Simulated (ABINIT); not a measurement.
A series of runs on BN (Qingsongite).

```xyz
2
Lattice="0.0000 1.8075 1.8075 1.8075 0.0000 1.8075 1.8075 1.8075 0.0000" Properties=species:S:1:pos:R:3 pbc="T T T"
B     0.0000    0.0000    0.0000
N     0.9037    0.9038    0.9037
```

The cell and positions come from the Crystallography Open Database and are kept as given unless a step says otherwise.

One G0W0 run on LDA (8×8×8 mesh, 68 bands, screening to 244.9 eV, Godby-Needs plasmon pole) corrected all points of the mesh. The rows give the highest filled level at some of them and its correction, each set counted from its own valence top. Program: ABINIT 10.8.3.

| k point | LDA level (eV) | correction (eV) |
| --- | --- | --- |
| (-0.250, 0.500, 0.250) | -6.561 | -0.426 |
| (0.500, 0.375, 0.125) | -4.552 | -0.348 |
| (0.500, 0.250, 0.000) | -3.675 | -0.300 |
| (-0.250, 0.250, 0.000) | -2.105 | -0.187 |
| (0.250, 0.125, 0.000) | -1.431 | -0.153 |
| (-0.125, 0.125, 0.000) | -0.4426 | -0.046 |

Question: Fit the values against the LDA level by a straight line and predict the withheld point, (0.500, 0.250, 0.125) (LDA level = -2.961). How good is the prediction?

Least squares: the means are x = -3.128 and y = -0.243 eV; Σ(x − x̄)(y − ȳ) = 1.546 and Σ(x − x̄)² = 25.25, so the slope is 0.06125.

correction: -0.052 +0.0612 x eV, with an r.m.s. residual of 0.022 eV. It predicts -0.233 eV; the run gave -0.253 eV, a miss of −0.020 eV, 5 % of the range of the series. The prediction is good.

A rigid shift has slope zero. Here the highest filled band is stretched by 6.1 %, and over these points the correction spans 0.38 eV.

Limits: not at the basis limit.

Measured cost of this study's runs, whether or not they are used above (ABINIT, LDA, BN, 2 atoms, cutoff 36 Ha), all on 4 MPI ranks of Arm Neoverse N1, shared host:

| run | k-mesh | bands | screening cutoff | frequencies | wall time |
| --- | --- | --- | --- | --- | --- |
| SCF | 10×10×10 | – | – | – | 7.1 s |
| states at fixed density | 8×8×8 | 76 | – | – | 13 s |
| screening | 8×8×8 | 68 | 9 Ha | plasmon pole | 89 s |
| G0W0 self-energy | 8×8×8 | 68 | 9 Ha | plasmon pole | 16 min |

Each time is that of one step. Some steps read the files of earlier runs, which need not all be listed here.

[Paths, hosts, dates, memory and timing lines, banners, echoed tables and standing remarks are left out of the program output.]

[Logs are printed without paths, hosts, clocks, repeated set-up lines and the standing remarks that a program may print on its own settings, such as how far it seeks lower states.]

[Runs of the session that timed out or met a known fault of the program may be left out.]

[Hosts, paths, dates, database ids (printed as entryN), source tags and the programs' standing remarks are cut or masked in the printed files.]

[G0W0 gaps are taken among the corrected bands and points alone; a level outside them can change the order at an edge.]

[Where the unnamed code stands beside ABINIT at settings called matched, ABINIT's density can come from a denser mesh and the files from another edition; pairs whose starting gaps differed by over 0.03 eV were left out, so agreement reads better than it is.]
